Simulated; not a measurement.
**Bilayer SrPb2N2: surface electronic structure**

How far below the vacuum do the levels of bilayer SrPb2N2 lie, and where along the normal do they sit? Spin–orbit coupling is left out of the bands unless a step names it.

Main program and level: unnamed code; DFT, LDA, plane-wave PAW, default files, scalar-relativistic.

### Step 1. Starting point

Symmetry: P-3m1, No. 164, trigonal system. The conventional cell has a = 3.582 Å, b = 3.582 Å, c = 9.485 Å, α = 90.00°, β = 90.00°, γ = 120.00°. Pb has 3 N at 2.43 Å nearest. Nearest to Sr lie 6 N at 2.64 Å. N has 3 Pb at 2.43 Å and 3 Sr at 2.64 Å nearest. Farther neighbours and most contacts between anions are not listed.

As a file:

```cif
data_structure
_symmetry_space_group_name_H-M 'P 1'
_symmetry_Int_Tables_number 1
_cell_length_a 3.5824
_cell_length_b 3.5824
_cell_length_c 9.4850
_cell_angle_alpha 90.000
_cell_angle_beta 90.000
_cell_angle_gamma 120.000
_cell_volume 105.42
loop_
_atom_site_label
_atom_site_type_symbol
_atom_site_fract_x
_atom_site_fract_y
_atom_site_fract_z
_atom_site_occupancy
Pb1 Pb 0.33333 0.66667 0.80614 1
Pb2 Pb 0.66667 0.33333 0.19386 1
Sr3 Sr 0.00000 0.00000 0.50000 1
N4 N 0.33333 0.66667 0.32767 1
N5 N 0.66667 0.33333 0.67233 1
```

### Step 2. The crystal that the slab is cut from

The crystal itself, as given and without relaxation, is the reference for what the surface changes.

Contents of input.yaml:

```yaml
crystal:
  lattice:
    - [3.5824279516, 0.0, 0.0]
    - [-1.7912139758, 3.1024736133, 0.0]
    - [0.0, 0.0, 9.4849625017]
  atoms:
    - { symbol: Pb, position: [0.3333333333, 0.6666666667, 0.80613513] }
    - { symbol: Pb, position: [0.6666666667, 0.3333333333, 0.19386487] }
    - { symbol: Sr, position: [0.0, 0.0, 0.5] }
    - { symbol: "N", position: [0.3333333333, 0.6666666667, 0.32767127] }
    - { symbol: "N", position: [0.6666666667, 0.3333333333, 0.67232873] }
kpoints:
  mp_grid: { grid: [12, 12, 4] }
scf:
  occupations: { method: fermi_dirac, width: 0.02 }
  n_extra_bands: 12
hamiltonian:
  xc: lda
  pseudopotentials: { kind: paw }
output:
  forces: true
  stress: true
  efg: { contact_densities: true }
  dos:
    projected: true
    de: 0.05
    e_range: [-30, 12]
    nscf_kmesh: { grid: [12, 12, 4] }
```

Started as:

```sh
> dft run input.yaml --threads 4 --pin off --max-ram 8192MiB --backend cpu --events-out ev --progress --plain --runs-dir out
```

Numbers of over 12 decimals in the logs are rounded to 6 here.

The program printed:

```text
scf.n_extra_bands = 12 over 24 filled bands (N_el = 48.0): the run solves 36 bands
Sr, Pb: output.efg is read without spin–orbit coupling, which moves field gradients at and beside such atoms by some per cent and up to a factor of two; PAW files take it under magnetization.noncollinear and magnetization.spin_orbit
Engine: dft, x86_64-unknown-linux-gnu
Pseudopotentials: kind: paw
Pseudopotential: Pb, paw, valence charge 14, recommended cutoff 420 eV (normal), Pb.paw
Pseudopotential: Sr, paw, valence charge 10, recommended cutoff 420 eV (normal), Sr.paw
Pseudopotential: N, paw, valence charge 5, recommended cutoff 420 eV (normal), N.paw
Functional definition: SPW92
  exchange = slater_x
  correlation = pw_c
Crystal: 5 atoms, lattice volume = 105.420 Å³
Basis set: ecut = 420 eV, 2017 PW (Γ)
Bands: 36, of which v1, the nominal top of the filled ones, is band 24 counted from 1 (23 counted from 0)
Symmetry: 12 space group operations
Space group: P-3m1 (ITA 164), of the structure as read, at distance tolerance 4.7e-5 Å
k-points: 69 of 576
Non-local potential: Pb, projectors of the file, l = 0: 2, l = 1: 2, l = 2: 2, l = 3: 2
Non-local potential: Sr, projectors of the file, l = 0: 3, l = 1: 2, l = 2: 2
Non-local potential: N, projectors of the file, l = 0: 2, l = 1: 2, l = 2: 1
PAW form: soft (Blöchl's): semilocal exchange-correlation on the pseudo side does not see the compensation charge
PAW frozen core: Pb, regenerated for the run's functional, and the local potential with it (the file was generated under x = pbe(κ = 0.804, μ = 0.219515), c = pbe(β = 0.066725))
PAW frozen core: Sr, regenerated for the run's functional, and the local potential with it (the file was generated under x = pbe(κ = 0.804, μ = 0.219515), c = pbe(β = 0.066725))
PAW frozen core: N, regenerated for the run's functional, and the local potential with it (the file was generated under x = pbe(κ = 0.804, μ = 0.219515), c = pbe(β = 0.066725))
PAW one-centre angular grid: Pb, 590 points (default); XC on 64 Gauss nodes
PAW one-centre angular grid: Sr, 110 points (default); XC on 64 Gauss nodes
PAW one-centre angular grid: N, 110 points (default); XC on 64 Gauss nodes
Initial density: superposition of atomic densities (neutral atoms: chi_scale 0, normalization atom), corrected by the library's trained network
Initial wavefunctions: pseudopotential atomic-orbital guess
Functional: x = slater, c = lda
SCF iter   1: F=—  HF=-27397.790731 eV  |F-HF|=—  |Δ(HF+E_count)|=         —  Δρ=1.16e-2  dr2=1.84e-1  ethr=1.77e-3  ⟨swp⟩=8.4  Hψ=14828  notcnv=0  defer=57
preconditioner: auto → Resta (q_TF=auto, 2.393 Å⁻¹)  ε∞=3.1  [insulator: Δε(μ)=0.201 eV  Ē_g=16.860 eV  σ=0.020 eV  W_gap=0.99  n_scr=24 (ndim 8)  ℏωp=24.5 eV  f_vac=0.015  D(μ)=0.00/eV (n_scr^D=0)  ε∞_Penn≈3.1]
SCF iter   2: F=—  HF=-27397.752980 eV  |F-HF|=—  |Δ(HF+E_count)|=   3.78e-2  Δρ=5.80e-3  dr2=6.41e-2  ethr=3.83e-4  ⟨swp⟩=2.2  Hψ=4017  notcnv=0  defer=336
SCF iter   3: F=—  HF=-27397.745059 eV  |F-HF|=—  |Δ(HF+E_count)|=   7.92e-3  Δρ=2.44e-3  dr2=7.61e-3  ethr=1.34e-4  ⟨swp⟩=2.0  Hψ=2957  notcnv=0  defer=336
SCF iter   4: F=—  HF=-27397.743805 eV  |F-HF|=—  |Δ(HF+E_count)|=   1.25e-3  Δρ=9.92e-4  dr2=9.49e-4  ethr=1.58e-5  ⟨swp⟩=1.5  Hψ=2312  notcnv=0  defer=336
SCF iter   5: F=—  HF=-27397.743603 eV  |F-HF|=—  |Δ(HF+E_count)|=   2.01e-4  Δρ=2.08e-4  dr2=5.31e-5  ethr=1.98e-6  ⟨swp⟩=1.6  Hψ=2266  notcnv=0  defer=336
SCF iter   6: F=—  HF=-27397.743597 eV  |F-HF|=—  |Δ(HF+E_count)|=   6.12e-6  Δρ=3.25e-5  dr2=9.55e-7  ethr=1.11e-7  ⟨swp⟩=2.1  Hψ=2834  notcnv=0  defer=336
SCF iter   7: F=-27397.743598 eV  HF=-27397.743598 eV  |F-HF|=2.42e-8  |Δ(HF+E_count)|=   3.16e-7  Δρ=8.01e-6  dr2=8.11e-8  ethr=2.08e-10  ⟨swp⟩=13.1  Hψ=15944  notcnv=0
SCF 1 converged in 7 iterations: F = -27397.743598 eV  dr2 = 8.11e-8
  greatest PAW one-centre occupation: 0.987 electrons in one spin orbital (limit 2), on the Sr atom at site 2 (counted from 0), in its partial waves of l = 0
NSCF: frozen V_eff on 69 k-points
SCF converged after 7 iterations
Free energy (F): -27397.743598 eV
Harris-Foulkes:  -27397.743598 eV  (|F-HF|=2.42e-8)
Internal energy: -27397.743597 eV  (E = F + TS)
E sigma→0 (E₀):  -27397.743597 eV
Entropy (-TS):   -0.000000 eV (-0.000 meV/atom)
Fermi energy:    9.353089 eV
--- Per-component energies (eV) ---
  E_band       = -151.371793
  E_kinetic    = 1080.191454
  E_local      = -3336.964900  (includes V_loc(G=0)·N_el)
  E_nonlocal   = 1009.012986
  E_hartree    = 1216.747687
  E_xc         = -728.331975
  E_vxc        = -580.304063  (∫ρ·V_xc dr)
  E_paw        = -23037.965808  (= ΣΔE_a)
  E_vpaw       = -756.806013  (= ΣTr[D̂ρ^β])
  E_aug_tail   = 0.000267  (compensation charges beyond the density's cutoff)
  E_ewald      = -3600.732104
  E_core_change = 0.298796  (= ΣΔE_core)
  E_smearing   = -0.000000  (= −TS)
  E_closure    = 0.000000  (closes the sum)
  Σ components = -27397.743598   (vs F -27397.743598, Δ=0.00e0)
--- Forces (eV/Å), atoms counted from 1 ---
  atom   1  Pb    -0.00000000     0.00000000    -0.28862063
  atom   2  Pb     0.00000000    -0.00000000     0.28862063
  atom   3  Sr     0.00000000    -0.00000000     0.00000000
  atom   4  N     -0.00000000     0.00000000     0.04922687
  atom   5  N     -0.00000000    -0.00000000    -0.04922687
  max |Σ_I F_I| component: 3.12e-17 eV/Å
--- Stress (GPa, compression-positive) ---
       -4.334049      -0.000000      -0.000000
       -0.000000      -4.334049      -0.000000
       -0.000000       0.000000      -4.385267
  P = ⅓ Tr σ = -4.3511 GPa (-43.511 kbar)
--- PAW observables at the nuclei: V_zz in 10²¹ V/m², potentials from the cell's mean, atoms counted from 1 ---
  atom   1  Pb V_zz =   -23.307428   η = 0.0000   by run symmetry: allowed
            electrostatic potential = -17479.678863 V   contact ρ = 16469036.959825 e/Å³
  atom   2  Pb V_zz =   -23.307428   η = 0.0000   by run symmetry: allowed
            electrostatic potential = -17479.678863 V   contact ρ = 16469036.959825 e/Å³
  atom   3  Sr V_zz =    -3.405095   η = 0.0000   by run symmetry: allowed
            electrostatic potential = -5513.605218 V   contact ρ = 399269.452787 e/Å³
  atom   4  N  V_zz =    -1.477990   η = 0.0000   by run symmetry: allowed
            electrostatic potential = -518.551966 V   contact ρ = 1394.436488 e/Å³
  atom   5  N  V_zz =    -1.477990   η = 0.0000   by run symmetry: allowed
            electrostatic potential = -518.551966 V   contact ρ = 1394.436488 e/Å³
--- Band table (eV; the first three rows and the last of 69) ---
  k-point 0: bands = [... 20 lower, 7.7674, 8.2977, 8.2977, 9.1864, 9.5190, 12.0185, 13.2279, 14.4079, ... 8 higher]
  k-point 1: bands = [... 20 lower, 7.7687, 8.2959, 8.2959, 8.6176, 10.0262, 11.8218, 13.2918, 14.4221, ... 8 higher]
  k-point 2: bands = [... 20 lower, 7.7702, 8.1519, 8.2938, 8.2938, 10.3495, 11.6019, 13.3423, 14.4363, ... 8 higher]
  k-point 68: bands = [... 20 lower, 6.7390, 6.7390, 7.8572, 7.8572, 11.0219, 11.8096, 12.1128, 12.1128, ... 8 higher]
```

Wall time 8.4 s (4 threads of Intel Xeon at 2.60GHz (Ice Lake), shared host); peak memory 0.65 GiB; 24 s of CPU time.

Numbers from this step:

```
free energy                                    : -27397.7436 eV
Fermi energy                                   : 9.353 eV
symmetry operations                            : 12
pressure                                       : -4.351 GPa
gap on the k-mesh                              : 0.3325 eV
zero of energy                                 : valence-band maximum
share of occupied states in no projected shell : 0.0082 of the occupied states in the window
```

Recipe: projected DOS times atomic cross section and asymmetry factor (unpolarised light, 54.7° from the beam), occupied states only, Fermi edge at 300 K, a Lorentzian width of 0.2 eV growing by 0.08 eV per eV of binding energy, and a resolution of 0.35 eV. Curves are cut 10 eV under the photon energy, above any shell that the free atom's threshold puts out of reach, or at the lower edge of the window: 10.9 eV at 21.2 eV, 18.4 eV at 150 eV, 18.4 eV at 1486.7 eV, 18.4 eV at 5950 eV and 18.4 eV at 8047.8 eV. Matrix elements of the solid and inelastic losses aren't modelled, nor non-dipole terms, which matter above 3 keV.

Share of each shell in the spectrum's area (%), by photon energy:

| shell | 21.2 eV | 150 eV | 1486.7 eV | 5950 eV | 8047.8 eV |
| --- | --- | --- | --- | --- | --- |
| Pb 6s | 3.2 | 1.6 | 2.0 | 4.4 | 5.9 |
| Pb 6p | 10.0 | 1.0 | 1.2 | 2.4 | 3.0 |
| Pb 5d | 0.0 | 46.1 | 83.2 | 83.7 | 81.9 |
| Sr 4p | 0.0 | 11.5 | 11.0 | 8.3 | 8.1 |
| N 2s | 0.0 | 18.5 | 2.3 | 1.0 | 0.9 |
| N 2p | 86.7 | 21.2 | 0.3 | 0.0 | 0.0 |

Cross sections used, in Mb an electron:

| shell | 21.2 eV | 150 eV | 1486.7 eV | 5950 eV | 8047.8 eV |
| --- | --- | --- | --- | --- | --- |
| Pb 6s | 0.31 | 0.010 | 4.9e-4 | 4.6e-5 | 2.6e-5 |
| Pb 6p | 0.99 | 0.0060 | 2.8e-4 | 2.4e-5 | 1.3e-5 |
| Pb 5d | - | 0.051 | 0.0037 | 1.5e-4 | 6.5e-5 |
| Sr 4p | - | 0.046 | 0.0018 | 5.6e-5 | 2.3e-5 |
| N 2s | - | 0.12 | 5.8e-4 | 1.0e-5 | 4.1e-6 |
| N 2p | 3.1 | 0.053 | 2.8e-5 | 1.2e-7 | 3.6e-8 |

At this lattice the functional leaves a pressure of -4.4 GPa, which narrows the bands against the functional's own equilibrium.

### Step 3. Relaxation

System of this step: SrPb2N2. The cell holds 10 atoms: 4 Pb, 4 N and 2 Sr. Its edges and angles: a = 3.582 Å, b = 3.582 Å, c = 30.292 Å, α = 90.0°, β = 90.0°, γ = 120.0°. It derives from SrPb2N2. How the cell was made: sheets cut from a layered crystal; 2 sheets. Regions: L1, 1 atom (1 Pb); L2, 1 atom (1 N); L3, 1 atom (1 Sr); rest, 7 atoms (3 N, 3 Pb and 1 Sr). Vacuum lies along c.

The cut or typed positions aren't at rest, and spectra shift with geometry, so the relaxation comes first. A dispersion term is on, which sets the spacing of the sheets. Its parameters are those fitted for PBE, a rough choice beside LDA, which binds strongly by itself.

Contents of input.yaml:

```yaml
crystal:
  lattice:
    - [3.582427952, 0.0, 0.0]
    - [-1.791213976, 3.102473613, 0.0]
    - [0.0, 0.0, 30.2923229587]
  atoms:
    - { symbol: Pb, position: [0.333333333, 0.666666667, 0.752412517] }
    - { symbol: "N", position: [0.666666667, 0.333333333, 0.710515806] }
    - { symbol: Sr, position: [0.0, 0.0, 0.6565572] }
    - { symbol: "N", position: [0.333333333, 0.666666667, 0.602598593] }
    - { symbol: Pb, position: [0.666666667, 0.333333333, 0.560701882] }
    - { symbol: Pb, position: [0.333333333, 0.666666667, 0.439298118] }
    - { symbol: "N", position: [0.666666667, 0.333333333, 0.397401407] }
    - { symbol: Sr, position: [0.0, 0.0, 0.3434428] }
    - { symbol: "N", position: [0.333333333, 0.666666667, 0.289484194] }
    - { symbol: Pb, position: [0.666666667, 0.333333333, 0.247587483] }
kpoints:
  mp_grid: { grid: [6, 6, 1] }
scf:
  occupations: { method: fermi_dirac, width: 0.02 }
  n_extra_bands: 10
hamiltonian:
  xc: lda
  pseudopotentials: { kind: paw }
  dispersion: d3bj
output:
  forces: true
  write_potential: true
  volumetric_format: []
relax:
  f_tol: 0.03
  max_steps: 45
```

The program printed:

```text
Warning: the engine holds no damping parameters fitted to this dispersion correction and functional, so the run takes those fitted to pbe (hamiltonian.dispersion, under Limitations)
[...]
Crystal: 10 atoms, lattice volume = 336.681 Å³
Basis set: ecut = 420 eV, 6467 PW (Γ)
Bands: 58, of which v1, the nominal top of the filled ones, is band 48 counted from 1 (47 counted from 0)
Symmetry: 12 space group operations
[...]
k-points: 7 of 36
[...]
SCF iter   1: F=—  HF=-54797.998321 eV  |F-HF|=—  |Δ(HF+E_count)|=         —  Δρ=8.90e-3  dr2=3.66e-1  ethr=1.77e-3  ⟨swp⟩=12.4  Hψ=2348  notcnv=0
[...]
SCF iter   7: F=-54797.911605 eV  HF=-54797.911611 eV  |F-HF|=5.80e-6  |Δ(HF+E_count)|=   1.08e-5  Δρ=4.69e-5  dr2=9.56e-6  ethr=2.34e-8  ⟨swp⟩=12.0  Hψ=4280  notcnv=0
SCF 1 converged in 7 iterations: F = -54797.911605 eV  dr2 = 9.56e-6
[...]
relax step   1: F+E_penalty+E_count = -54797.91160522 eV  Δ(F+E_penalty+E_count) = +0.000e0 eV  max|allowed force component| = 4.976e-1 eV/Å  Δτ_max = 0.0000 Å  (7 SCF iters, dr2 threshold 2.25e-5 eV, accepted)
[...]
iter 1 solved again at ethr=3.64e-4 eV; its pass at ethr=3.10e-3 eV (dr2=3.49e-1 eV) is discarded
[...]
SCF iter   7: F=-54797.960504 eV  HF=-54797.960511 eV  |F-HF|=6.78e-6  |Δ(HF+E_count)|=   4.58e-6  Δρ=4.64e-5  dr2=1.00e-5  ethr=1.61e-8  ⟨swp⟩=14.0  Hψ=4596  notcnv=0
SCF 2 converged in 7 iterations: F = -54797.960504 eV  dr2 = 1.00e-5
relax step   2: F+E_penalty+E_count = -54797.96050415 eV  Δ(F+E_penalty+E_count) = -4.890e-2 eV  max|allowed force component| = 5.068e-1 eV/Å  Δτ_max = 0.1947 Å  (7 SCF iters, dr2 threshold 1.55e-5 eV, accepted)
[...]
SCF iter   7: F=-54798.079623 eV  HF=-54798.079627 eV  |F-HF|=3.36e-6  |Δ(HF+E_count)|=   4.63e-5  Δρ=5.44e-5  dr2=8.77e-6  ethr=1.67e-8  ⟨swp⟩=12.4  Hψ=4373  notcnv=0
SCF 3 converged in 7 iterations: F = -54798.079623 eV  dr2 = 8.77e-6
relax step   3: F+E_penalty+E_count = -54798.07962314 eV  Δ(F+E_penalty+E_count) = -1.191e-1 eV  max|allowed force component| = 1.267e-1 eV/Å  Δτ_max = 0.1922 Å  (7 SCF iters, dr2 threshold 1.61e-5 eV, accepted)
[...]
relax step   4: F+E_penalty+E_count = -54798.14428886 eV  Δ(F+E_penalty+E_count) = -6.467e-2 eV  max|allowed force component| = 1.209e-1 eV/Å  Δτ_max = 0.1907 Å  (9 SCF iters, dr2 threshold 1.00e-6 eV, accepted)
[...]
relax step   5: F+E_penalty+E_count = -54798.15121183 eV  Δ(F+E_penalty+E_count) = -6.923e-3 eV  max|allowed force component| = 1.362e-1 eV/Å  Δτ_max = 0.1294 Å  (9 SCF iters, dr2 threshold 9.14e-7 eV, accepted)
[...]
relax step   6: F+E_penalty+E_count = -54798.15512045 eV  Δ(F+E_penalty+E_count) = -3.909e-3 eV  max|allowed force component| = 6.622e-2 eV/Å  Δτ_max = 0.0417 Å  (6 SCF iters, dr2 threshold 1.69e-5 eV, accepted)
[...]
relax step   7: F+E_penalty+E_count = -54798.15576905 eV  Δ(F+E_penalty+E_count) = -6.486e-4 eV  max|allowed force component| = 2.093e-3 eV/Å  Δτ_max = 0.0084 Å  (6 SCF iters, dr2 threshold 1.04e-6 eV, accepted)
[...]
SCF iter   3: F=-54798.155769 eV  HF=-54798.155769 eV  |F-HF|=4.47e-9  |Δ(HF+E_count)|=   5.31e-8  Δρ=2.54e-6  dr2=2.17e-8  ethr=1.04e-10  ⟨swp⟩=9.0  Hψ=3231  notcnv=0
SCF 8 converged in 3 iterations: F = -54798.155769 eV  dr2 = 2.17e-8
relax step   8: F+E_penalty+E_count = -54798.15576948 eV  Δ(F+E_penalty+E_count) = -4.282e-7 eV  max|allowed force component| = 2.215e-3 eV/Å  Δτ_max = 0.0000 Å  (3 SCF iters, accepted)
NSCF: frozen V_eff on 7 k-points
the band table was solved once a step of the walk had ended and its energy, with any forces and stress, was formed, with the checks that follow a solve (2167 applications of the Hamiltonian). They found nothing against the state; the energy, forces and stress were not computed again (output.eigenvalues in the input reference)
WARN: The output density's exchange-correlation potential varies sharply where the density is thin. Do not read a vacuum level from v_tot or v_xc, or from such a field of the output density. On a cell that repeats whose density bears no net charge and no dipole along the vacuum's axis use v_es (v_loc + v_h of the components); under efield.dipole_correction with no amplitude use v_es + v_field, which holds any externa [...]
SCF converged after 3 iterations
Free energy (F): -54798.155769 eV
[...]
Internal energy: -54798.155769 eV  (E = F + TS)
E sigma→0 (E₀):  -54798.155769 eV
Fermi energy:    4.356925 eV
[...]
--- Forces (eV/Å), atoms counted from 1 ---
  atom   1  Pb     0.00000000     0.00000000     0.00021694
  atom   2  N      0.00000000     0.00000000     0.00008432
  atom   3  Sr     0.00000000     0.00000000     0.00221499
  atom   4  N      0.00000000    -0.00000000     0.00105995
  atom   5  Pb     0.00000000    -0.00000000    -0.00147639
  atom   6  Pb     0.00000000     0.00000000     0.00147639
  atom   7  N      0.00000000     0.00000000    -0.00105995
  atom   8  Sr    -0.00000000    -0.00000000    -0.00221499
  atom   9  N      0.00000000    -0.00000000    -0.00008432
  atom  10  Pb     0.00000000     0.00000000    -0.00021694
  max |Σ_I F_I| component: 2.75e-17 eV/Å
--- Band table (eV; the first three rows and the last of 7) ---
  k-point 0: bands = [... 44 lower, 3.0969, 3.0969, 3.3750, 3.9722, 4.7412, 5.2892, 5.4747, 7.6083, ... 6 higher]
  k-point 1: bands = [... 44 lower, 2.8303, 3.1431, 3.4331, 3.8606, 5.7315, 6.0320, 6.1811, 7.4863, ... 6 higher]
  k-point 2: bands = [... 44 lower, 2.5496, 2.9179, 3.2437, 3.5778, 5.4437, 5.9875, 6.1272, 6.7288, ... 6 higher]
  k-point 6: bands = [... 44 lower, 2.7062, 2.7062, 2.8139, 2.8139, 5.4999, 6.3929, 6.4313, 7.2200, ... 6 higher]
--- Relaxed structure (8 steps of the walk, 8 accepted, 0 SCFs on fresh bases) ---
  F+E_penalty+E_count = -54798.15576948 eV   max|allowed force component| = 2.215e-3 eV/Å
  atoms:
    - { symbol: Pb, position: [0.333333, 0.666667, 0.734113] }
    - { symbol: N, position: [0.666667, 0.333333, 0.693139] }
    - { symbol: Sr, position: [-2.6472402075489727e-18, -5.294480415097908e-18, 0.641905] }
    - { symbol: N, position: [0.333333, 0.666667, 0.590787] }
    - { symbol: Pb, position: [0.666667, 0.333333, 0.550040] }
    - { symbol: Pb, position: [0.333333, 0.666667, 0.449960] }
    - { symbol: N, position: [0.666667, 0.333333, 0.409213] }
    - { symbol: Sr, position: [2.64724020754896e-18, 5.2944804150978845e-18, 0.358095] }
    - { symbol: N, position: [0.333333, 0.666667, 0.306861] }
    - { symbol: Pb, position: [0.666667, 0.333333, 0.265887] }
```

Wall time 15 s (4 threads); peak memory 0.83 GiB; 53 s of CPU time.

Relaxation path:

| step | energy less that of the first step (eV) | largest force component (eV/Å) |
| --- | --- | --- |
| 1 | 0.0000 | 0.4976 |
| 2 | -0.0489 | 0.5068 |
| 3 | -0.1680 | 0.1267 |
| 4 | -0.2327 | 0.1209 |
| 5 | -0.2396 | 0.1362 |
| 6 | -0.2435 | 0.0662 |
| 7 | -0.2442 | 0.0021 |
| 8 | -0.2442 | 0.0022 |

The run keeps the 12 symmetry operations that it works with, so distortions that break them were not tested.

The atoms that moved most (Å):

| atom | dx | dy | dz | length |
| --- | --- | --- | --- | --- |
| Pb10 | 0.000 | 0.000 | 0.554 | 0.554 |
| Pb1 | 0.000 | 0.000 | -0.554 | 0.554 |
| N9 | 0.000 | 0.000 | 0.526 | 0.526 |
| N2 | 0.000 | 0.000 | -0.526 | 0.526 |
| Sr3 | 0.000 | 0.000 | -0.444 | 0.444 |
| Sr8 | 0.000 | 0.000 | 0.444 | 0.444 |
| N7 | 0.000 | 0.000 | 0.358 | 0.358 |
| N4 | 0.000 | 0.000 | -0.358 | 0.358 |

A gap read on the k-mesh alone can miss the band edges.

Numbers from this step:

| Quantity | Value |
| --- | --- |
| free energy | -54798.1558 eV |
| Fermi energy | 4.357 eV |
| gap on the k-mesh | 0.7691 eV |
| ionisation potential, upper face | 4.513 eV |
| upper vacuum level less the lowest empty level (Kohn–Sham affinity) | 3.744 eV |
| ionisation potential, lower face | 4.513 eV |

Moves this large partly reflect the lattice, which isn't this functional's own: the parent crystal stands at -4.4 GPa.

[end of part 1 of 3]

[Logs are printed without paths, hosts, clocks, repeated set-up lines and the standing remarks that a program may print on its own settings, such as how far it seeks lower states.]

[Hosts, paths, dates, database ids (printed as entryN), source tags and the programs' standing remarks are cut or masked in the printed files.]

[Maps of the electrostatic potential energy from the program leave out the sawtooth potential of an applied field or a dipole correction, so their vacuum need not be flat; work functions include it.]
